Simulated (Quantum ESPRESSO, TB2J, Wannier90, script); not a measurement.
# NaVS2: a test of exchange couplings that could not be completed, part 2 of 2

Aim: exchange couplings of NaVS2 from a Wannier model, and a test of them on the energies of other orders.

Quantum ESPRESSO, Wannier90 and TB2J; PBE, plane waves, collinear spins.

So far. Step 2 (Collinear state): The run ends ferromagnetic, in the typed pattern.

## (6) Subspace and localisation, spin down

w_dn.win is the same file as w_up.win; the overlaps are those of the other spin channel.

The run is started by

```sh
$ OMP_NUM_THREADS=1 mpirun -n 4 wannier90.x w_dn > wannier90_dn.out
```

Numbers of over 12 decimals in the logs are rounded to 6 here.

Output:

```text
[excerpt: banners, tables of k-points and intermediate centres left out]
                                    SYSTEM
                                    ------
                              Lattice Vectors (Ang)
                    a_1     1.673000   0.965907   7.006667
                    a_2    -1.673000   0.965907   7.006667
                    a_3     0.000000  -1.931814   7.006667
                   Unit Cell Volume:      67.93506  (Ang^3)
                        Reciprocal-Space Vectors (Ang^-1)
                    b_1     1.877820   1.084160   0.298915
[...]
 All done: wannier90 exiting
```

This step gave:

* gauge-invariant spread: 16.25 Å²
* diagonal spread: 30.29 Å²
* off-diagonal spread: 3.125 Å²
* total spread: 49.67 Å²

Interpolated by postw90 (geninterp) along a path through the zone, the model misses the run's bands near the Fermi energy by 27 meV r.m.s. (132 meV at most).

## (7) Couplings by TB2J

The run is started by

```sh
$ OMP_NUM_THREADS=1 wann2J.py --posfile POSCAR --efermi 9.3389 --kmesh 9 9 9 --elements V --prefix_up w_up --prefix_down w_dn --emin -16.3 --nz 60 --rcut 8 --np 1 --output_path TB2J_results > tb2j.out
```

Output:

```text
TB2J version 0.9.22
Copyright (C) 2018-2026  TB2J group.
This software is distributed with the 2-Clause BSD License, without any warranty. For more details, see the LICENSE file delivered with this software.
Reading atomic structure from file ./POSCAR.
Reading Wannier90 hamiltonian: spin up.
Reading Wannier90 hamiltonian: spin down.
Starting to calculate exchange.
Using CPU for calculation.
starting to prepare eigenvalues and eigenvectors for 729 k-points...
Finished preparing eigenvalues and eigenvectors.
starting to prepare eigenvalues and eigenvectors for 729 k-points...
Finished preparing eigenvalues and eigenvectors.
A gap is found at -16.649919, set emin to it.
Green's function Calculation started.
All calculation finished. The results are in TB2J_results directory.
```

The first shells as TB2J gives them (meV; mean, least and largest), not tested:

| pair | distance (Å) | pairs | mean | least | largest |
| --- | --- | --- | --- | --- | --- |
| V-V | 3.346 | 6 | -19.8 | -20.5 | -18.5 |
| V-V | 5.795 | 6 | 0.560 | -1.07 | 1.37 |
| V-V | 6.692 | 6 | 0.615 | -1.46 | 1.65 |

## (8) Order ferro +

Input file order.in:

```
&control
  calculation = 'scf', prefix = 'w', outdir = './tmp', pseudo_dir = './pseudo'
/
&system
  ibrav = 0, nat = 4, ntyp = 3
  ecutwfc = 75
  occupations = 'smearing', smearing = 'fd', degauss = 0.003675
  nspin = 2
  starting_magnetization(2) = 0.231
/
&electrons
  conv_thr = 1e-07, mixing_beta = 0.25, mixing_mode = 'local-TF', electron_maxstep = 100
/
CELL_PARAMETERS angstrom
 1.67300000 0.96590700 7.00666667
 -1.67300000 0.96590700 7.00666667
 0.00000000 -1.93181400 7.00666667
ATOMIC_SPECIES
 Na 1.0 Na.upf
 V 1.0 V.upf
 S 1.0 S.upf
ATOMIC_POSITIONS crystal
 Na 0.83000000 0.83000000 0.83000000
 V 0.00000000 0.00000000 0.00000000
 S 0.61000000 0.61000000 0.61000000
 S 0.40000000 0.40000000 0.40000000
K_POINTS automatic
 10 10 10 0 0 0
```

The run is started by

```sh
$ OMP_NUM_THREADS=1 mpirun -n 4 pw.x -nk 4 -in order.in > order.out
```

Output:

```text
[excerpt: banner, timings and solver notes left out]
[banner, memory and clock lines left out]
     bravais-lattice index     =            0
     lattice parameter (alat)  =      13.7347  a.u.
     unit-cell volume          =     458.4485 (a.u.)^3
     number of atoms/cell      =            4
     number of atomic types    =            3
     number of electrons       =        34.00
[...]
xc contribution           =     -49.75136691 Ry
     ewald contribution        =    -166.02805992 Ry
     total magnetization       =     1.95 Bohr mag/cell
     absolute magnetization    =     2.05 Bohr mag/cell
     convergence has been achieved in  13 iterations
     XML data file, charge density, pseudopotentials, collected wavefunctions
                                        0.00s GPU  (    3026 calls)
                                        0.00s GPU  (    3026 calls)
[key lines of the parts left out:]
!    total energy              =    -283.45323783 Ry
the Fermi energy is     9.3445 ev
```

The job ended after 11 min (4 MPI ranks).

The run ends ferromagnetic, with a largest moment of 1.48 μB and 0.000 eV an atom from the first run.

## (9) Order antiferro q=(0,0,1/2) +−

Input file order.in:

```
&control
  calculation = 'scf', prefix = 'w', outdir = './tmp', pseudo_dir = './pseudo'
/
&system
  ibrav = 0, nat = 8, ntyp = 4
  ecutwfc = 75
  occupations = 'smearing', smearing = 'fd', degauss = 0.003675
  nspin = 2
  starting_magnetization(2) = 0.231
  starting_magnetization(3) = -0.231
/
&electrons
  conv_thr = 1e-07, mixing_beta = 0.25, mixing_mode = 'local-TF', electron_maxstep = 100
/
CELL_PARAMETERS angstrom
 1.67300000 0.96590700 7.00666667
 -1.67300000 0.96590700 7.00666667
 0.00000000 -3.86362800 14.01333333
ATOMIC_SPECIES
 Na 1.0 Na.upf
 V1 1.0 V.upf
 V2 1.0 V.upf
 S 1.0 S.upf
ATOMIC_POSITIONS crystal
 Na 0.83000000 0.83000000 0.41500000
 Na 0.83000000 0.83000000 0.91500000
 V1 0.00000000 0.00000000 0.00000000
 V2 0.00000000 0.00000000 0.50000000
 S 0.61000000 0.61000000 0.30500000
 S 0.61000000 0.61000000 0.80500000
 S 0.40000000 0.40000000 0.20000000
 S 0.40000000 0.40000000 0.70000000
K_POINTS automatic
 10 10 5 0 0 0
```

Output:

```text
[excerpt: banner, timings and solver notes left out]
[banner, memory and clock lines left out]
     bravais-lattice index     =            0
     lattice parameter (alat)  =      13.7347  a.u.
     unit-cell volume          =     916.8970 (a.u.)^3
     number of atoms/cell      =            8
     number of atomic types    =            4
     number of electrons       =        68.00
     number of Kohn-Sham states=           41
     kinetic-energy cutoff     =      75.0000  Ry
[...]
total energy              =    -566.91992373 Ry
     estimated scf accuracy    <       0.00027948 Ry
     total magnetization       =    -0.00 Bohr mag/cell
     absolute magnetization    =     3.36 Bohr mag/cell
     iteration #  8     ecut=    75.00 Ry     beta= 0.25
     total energy              =    -566.91996213 Ry
     estimated scf accuracy    <       0.00006691 Ry
     total magnetization       =     0.00 Bohr mag/cell
     absolute magnetization    =     3.35 Bohr mag/cell
     iteration #  9     ecut=    75.00 Ry     beta= 0.25
     iteration #  9     ecut=    75.00 Ry     beta= 0.25
```

Run time: 39 min. Hardware: 4 MPI ranks.

The run was cut off at its time limit.

## (10) Outcome

| Property | Result |
| --- | --- |
| test of the couplings | not completed |

**Reading.** The Wannier model misses the run's bands near the Fermi energy by more than the limits of 50 meV r.m.s. or 400 meV, so its couplings aren't tested.

[Logs and program files are shortened in this print: banners, set-up blocks, solver, clock and traceback lines can be left out without a mark of their own.]

[Logs are printed without paths, hosts, clocks, repeated set-up lines and the standing remarks that a program may print on its own settings, such as how far it seeks lower states.]

[Hosts, paths, dates, database ids (printed as entryN), source tags and the programs' standing remarks are cut or masked in the printed files.]

[Where a cell is said to come from a database of computed structures, the database is the Materials Project.]

[Lattice constants of own cells that a recipe calls measured were typed without a cited source.]

[This study's Quantum ESPRESSO runs used version 7.5.]
